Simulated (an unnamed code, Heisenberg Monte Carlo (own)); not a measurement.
**EuCd2P2: the spin model worked by hand**

Given the computed couplings of EuCd2P2, work out by hand what they imply, and check the program's own numbers.

Program: the unnamed code. Level of theory: PBE with U = 6 eV on Eu f; plane-wave spin-polarised DFT, collinear, PAW, exchange couplings from one run's states; PAW set soft_1. Results are calculated unless marked as measured.

## 1. Starting point

The structure is trigonal, space group P-3m1 (No. 164). The conventional cell has a = 4.340 Å, b = 4.340 Å, c = 7.133 Å, α = 90.00°, β = 90.00°, γ = 120.00°. Nearest to Eu lie 6 P at 3.06 Å. Cd has 4 P at 2.64 to 2.79 Å nearest. Nearest to P lie 4 Cd at 2.64 to 2.79 Å and 3 Eu at 3.06 Å. Farther neighbours are not listed.

## 2. Given

The input, input.yaml:

```yaml
crystal:
  lattice:
    - [4.3397285508, 0.0, 0.0]
    - [-2.1698642754, 3.7583151705, 0.0]
    - [0.0, 0.0, 7.13261692]
  atoms:
    - { symbol: Eu, position: [0.0, 0.0, 0.0], spin: 6.9 }
    - { symbol: Cd, position: [0.66666667, 0.33333333, 0.36159118] }
    - { symbol: Cd, position: [0.33333333, 0.66666667, 0.63840882] }
    - { symbol: P, position: [0.66666667, 0.33333333, 0.75297234] }
    - { symbol: P, position: [0.33333333, 0.66666667, 0.24702766] }
magnetization:
  spin_polarized: true
kpoints:
  mp_grid: { grid: [8, 8, 8] }
  band_path:
    path:
      - [0.0, 0.0, 0.0]
      - [0.5, 0.0, 0.0]
      - [0.3333333333, 0.3333333333, 0.0]
      - [0.0, 0.0, 0.0]
      - [0.0, 0.0, 0.5]
      - [0.5, 0.0, 0.5]
      - [0.3333333333, 0.3333333333, 0.5]
    npoints: 11
hamiltonian:
  xc: pbe
  hubbard:
    sites: [{ species: Eu, l: f, u_eff: 6.0 }]
    projectors: ortho-atomic
  pseudopotentials: { kind: paw, paw: { folder: soft_1 } }
scf:
  occupations: { method: fermi_dirac, width: 0.05 }
  lower_state_search: "off"
output:
  write_bands: true
  eigenstates:
    nscf_kmesh: { grid: [10, 10, 6] }
    top_band: c102
    exchange_couplings: { magnetic: [{ species: Eu }] }
checkpoint:
  read: ground.run
```

On the command line:

```sh
$ dft run input.yaml --threads 4 --pin off --max-ram 8192MiB --backend cpu --events-out ev --progress --plain --runs-dir out
```

Numbers of over 12 decimals in the logs are rounded to 6 here.

The log of the run:

```text
[...]
k-point 1 ↑: bands = [... 30 lower, 9.1645, 9.1974, 9.1974, 9.2401, 10.4108, 10.7680, 10.7680, 11.4975, ... 7 higher]
  k-point 2 ↑: bands = [... 30 lower, 9.1661, 9.2401, 9.3084, 9.3084, 9.8545, 10.5934, 10.5934, 11.4527, ... 7 higher]
  k-point 64 ↓: bands = [... 30 lower, 12.7642, 13.1905, 14.2065, 14.4163, 15.0710, 15.2183, 16.3392, 16.7540, ... 7 higher]
Occupation matrices written to <dir>
[key lines of the parts left out:]
SCF converged after 2 iterations
Magnetization: 7.0000 μB (37.0000 up, 30.0000 down)
Free energy (F): -26790.182059 eV
Fermi energy:    11.082022 eV
```

It took 4.8 min on 4 threads of Intel Xeon Platinum 8375C at 2.90GHz (Ice Lake), shared host; peak memory 4.6 GiB; 18 min of CPU time.

This run about the ferromagnetic state, at constrained moments, gave the couplings below. The convention is E = −Σ J_ij e_i·e_j over ordered pairs of unit vectors, so every pair counts twice and J > 0 favours parallel moments. The Eu atoms that carry the moments see the same couplings, so one of them stands for all; s is +1 for neighbours whose moment is parallel in this state and −1 for opposed ones.

```csv
distance (Å),neighbours z,s,J (meV)
4.34,6,+1,0.452
7.13,2,+1,0.0308
7.52,6,+1,-0.00576
8.35,12,+1,0.0118
8.68,6,+1,0.0137
10.36,6,+1,0.00154
10.36,6,+1,-0.0314
```

Shells beyond 10.36 Å are left out: from this cut on the running sum stays, over the next shells, within 2.5 % of the sum out to 11.2 Å, so closeness to the program's value is partly built in; the exercise shows the formula.

## 3. The molecular field

Replace the neighbours of one spin by their thermal mean, ⟨e_j⟩ = s_j m ẑ. Since each pair enters the energy twice, the spin feels E = −h e_z with h = 2 J₀ m and J₀ = Σ z s J. A classical unit vector in this field has m = L(h/k_BT), and the Langevin function starts as L(x) ≈ x/3. A solution with m ≠ 0 first appears where 2 J₀/(3 k_BT) = 1.

| distance (Å) | z × s × J | term (meV) | running J₀ (meV) | 2 J₀/3k_B (K) |
| --- | --- | --- | --- | --- |
| 4.34 | 6 × (+1) × (0.452) | 2.71 | 2.71 | 21.0 |
| 7.13 | 2 × (+1) × (0.0308) | 0.0616 | 2.77 | 21.5 |
| 7.52 | 6 × (+1) × (-0.00576) | -0.0346 | 2.74 | 21.2 |
| 8.35 | 12 × (+1) × (0.0118) | 0.142 | 2.88 | 22.3 |
| 8.68 | 6 × (+1) × (0.0137) | 0.0822 | 2.96 | 22.9 |
| 10.36 | 6 × (+1) × (0.00154) | 0.00924 | 2.97 | 23.0 |
| 10.36 | 6 × (+1) × (-0.0314) | -0.188 | 2.78 | 21.5 |

With k_B = 0.08617 meV/K: T = 2 × 2.784 / (3 × 0.08617) = 21.5 K. The program, summing all shells, gives 21.7 K.

## 4. A magnon energy

A small precession e_i ∝ exp(iq·R_i) about the ferromagnet obeys ħω(q) = (2g/μ)[J(0) − J(q)], without damping, with g = 2, μ = 6.997 the moment in Bohr magnetons that a rotation carries, and J(q) = Σ J cos(q·R). At the point K, q = (0.333, 0.333, 0.000) in fractions of the reciprocal vectors:

| distance (Å) | z | Σ cos(q·R) | (z − Σ cos) × J (meV) |
| --- | --- | --- | --- |
| 4.34 | 6 | -3.00 | 4.07 |
| 7.13 | 2 | 2.00 | 0 |
| 7.52 | 6 | 6.00 | -4.5e-9 |
| 8.35 | 12 | -6.00 | 0.212 |
| 8.68 | 6 | -3.00 | 0.123 |
| 10.36 | 6 | 6.00 | 1.2e-9 |
| 10.36 | 6 | 6.00 | -2.5e-8 |

The sum is 4.40 meV, so ħω = 4 × 4.404 / 6.997 = 2.52 meV. The program's branch has 2.54 meV there.

## 5. Energies of other orders

The energy of a collinear order is −Σ z s J a spin, with the signs s of that order. Summed by program over every pair out to 11.2 Å, against the free energies of self-consistent runs at a smearing of 0.05 eV (meV a magnetic atom, above «ferro +»; q in fractions of the reciprocal vectors of the smallest cell):

| typed order | from the couplings | self-consistent | largest moment (μB) |
| --- | --- | --- | --- |
| antiferro q=(0,1/2,0) +− | 3.52 | 2.95 | 6.89 |

## 6. Summary of results

```yaml
j0_from_the_table: 2.78 meV
mean_field_temperature_by_hand: 21.5 K
mean_field_temperature_of_the_program: 21.7 K
magnon_at_k_by_hand_and_by_the_program: 2.52 and 2.54 meV
```

In words: The table gives J₀ = 2.78 meV and a mean-field temperature of 21.5 K, 0.73 % from the program's value. Summed by distance, the neighbours at 4.34 Å support the order most, with 2.71 meV. The negative terms, 2 of 7, work against the order and lower J₀ by 0.223 meV together. The couplings miss the energies of the other orders by up to 19 %; leaving out the last 1 Å of pairs moves the sums by up to 0.239 meV. Fluctuations lower the estimate: 10.8 K by Tyablikov, 13.4 K by Monte Carlo (own code), smoothed heat-capacity peak and 5.79 K by its susceptibility peak, against 21.7 K in mean field. The measured 11 K (Neel temperature; “Dipolar Magnetic Interactions and A-type Antiferromagnetic Order in the Zintl Phase Insulator EuZn2P2” (2022, arxiv:2203.12739)) is not set against the computed temperatures: the state computed is of another kind than the measured one, or its couplings lead away from it.

**Limits.** This exercise is set only for crystals whose listed pairs give the program's mean-field value within 4 %, so that agreement is no test of the method. Temperatures are for classical spins of fixed length. Couplings of f moments are uncertain: rigid ones can be several times the constrained ones, and both can miss. The cell is a computed entry of a database, at its computed volume; whether it is the phase that this substance takes at low temperature was not checked, so the results belong to this structure alone. The program's own search for lower states was off in the run that this rests on. The 4f shell is half filled, so it carries no orbital moment to first order.

[Logs and program files are shortened in this print: banners, set-up blocks, solver, clock and traceback lines can be left out without a mark of their own.]

[Logs are printed without paths, hosts, clocks, repeated set-up lines and the standing remarks that a program may print on its own settings, such as how far it seeks lower states.]

[Hosts, paths, dates, database ids (printed as entryN), source tags and the programs' standing remarks are cut or masked in the printed files.]

[Where a cell is said to come from a database of computed structures, the database is the Materials Project.]
